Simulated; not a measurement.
## TiCo: B_T against temperature, fitted and tested on a withheld row

System: TiCo, 1 Ti and 1 Co in the cell, space group Pm-3m. Cell as run: a = 2.985, b = 2.985, c = 2.985 Å, angles 90.0, 90.0, 90.0°, 2 atoms. From the study “Quasi-harmonic thermodynamics of TiCo (Pm-3m)”.

Method: DFT PBE, scalar-relativistic, plane waves, PAW. Settings shared by all rows: cutoff 487.2 eV, 16×16×16 k-mesh, Gaussian occupations, smearing width 0.15 eV, collinear spin, search for lower states off, 2×2×2 q-mesh, PAW set soft 2, starting moments 0 1.07 μB. The run is spin-polarised, with a total moment of 0.87 μB a cell (absolute 1.10). The program's warnings: thermal expansion settings. The q-mesh is coarse, and the expansion can converge slowly with it. C_P at room temperature is 96 % of the classical 3R an atom. In this metal the study includes the electrons' free energy, which adds a term that grows with temperature, so the heat capacities need not level off at 3R.

Quasi-harmonic; a, b, c are the run's own cell vectors.

The table, with one value held back:

```
temperature (K)  B_T (GPa)
              0     164.93
             50     164.83
            100     164.07
            150     162.86
            200     161.45
            250     159.96
         298.15     158.48
            300          ?
            350     156.86
            400     155.30
            450     153.73
            500     152.17
            550     150.62
            600     149.07
            650     147.54
            700     146.01
            750     144.49
            800     142.98
            850     141.48
            900     139.98
```

Q: Fit the rows given and predict the B_T at temperature = 300 K.

**Law.** Once most modes are excited, both the growth of the volume and the vibrations' own part of the curvature go almost in proportion to T, so B_T is close to a straight line. Only rows from 300 K up are used. In symbols, B_T = c0 + c1 τ, τ = T/100 K, with B_T in GPa.

**Fit.** Least squares on 12 rows: the means are 6.25 for τ and 148.352 for the value; the sums about the means are Sxx = 35.75 and Sxy = -109.768. So c1 = Sxy/Sxx = -3.0704 and c0 = 148.352 − c1 × 6.25 = 167.543.

```
temperature (K)    τ  computed      fit  computed − fit
            350  3.5    156.86  156.797           0.063
            400    4    155.30  155.261           0.039
            450  4.5    153.73  153.726           0.004
            500    5    152.17  152.191          -0.021
            550  5.5    150.62  150.656          -0.036
            600    6    149.07  149.121          -0.051
            650  6.5    147.54  147.585          -0.045
            700    7    146.01  146.050          -0.040
            750  7.5    144.49  144.515          -0.025
            800    8    142.98  142.980           0.000
            850  8.5    141.48  141.445           0.035
            900    9    139.98  139.909           0.071
```

The modulus falls by 3.07 GPa for each 100 K, 1.9 % of its value at 300 K.

**Prediction.** At temperature = 300 K, τ = 3, so the law predicts 158.332 GPa. The computed value is 158.42 GPa, 0.088 above the prediction (0.1 % of it). The row lies beyond the fitted rows, so this is an extrapolation. The miss is 2.1 times the rms residual of the fit, 0.041.

Run time: 23 min on 4 threads of Arm Neoverse V1, shared host (DFPT phonons and thermal expansion, PBE, spin-polarised, TiCo, 2 atoms, k-mesh 16×16×16, cutoff 487.2 eV, q-mesh 2×2×2).

[Logs are printed without paths, hosts, clocks, repeated set-up lines and the standing remarks that a program may print on its own settings, such as how far it seeks lower states.]

[Hosts, paths, dates, database ids (printed as entryN), source tags and the programs' standing remarks are cut or masked in the printed files.]

[A step with changed settings may run another functional than the one named; its input shows which.]

[Pressures of single members of a volume series are the stress at the run's cutoff; with an incomplete basis they can lie off −dE/dV of the same runs, and they are not shown converged.]
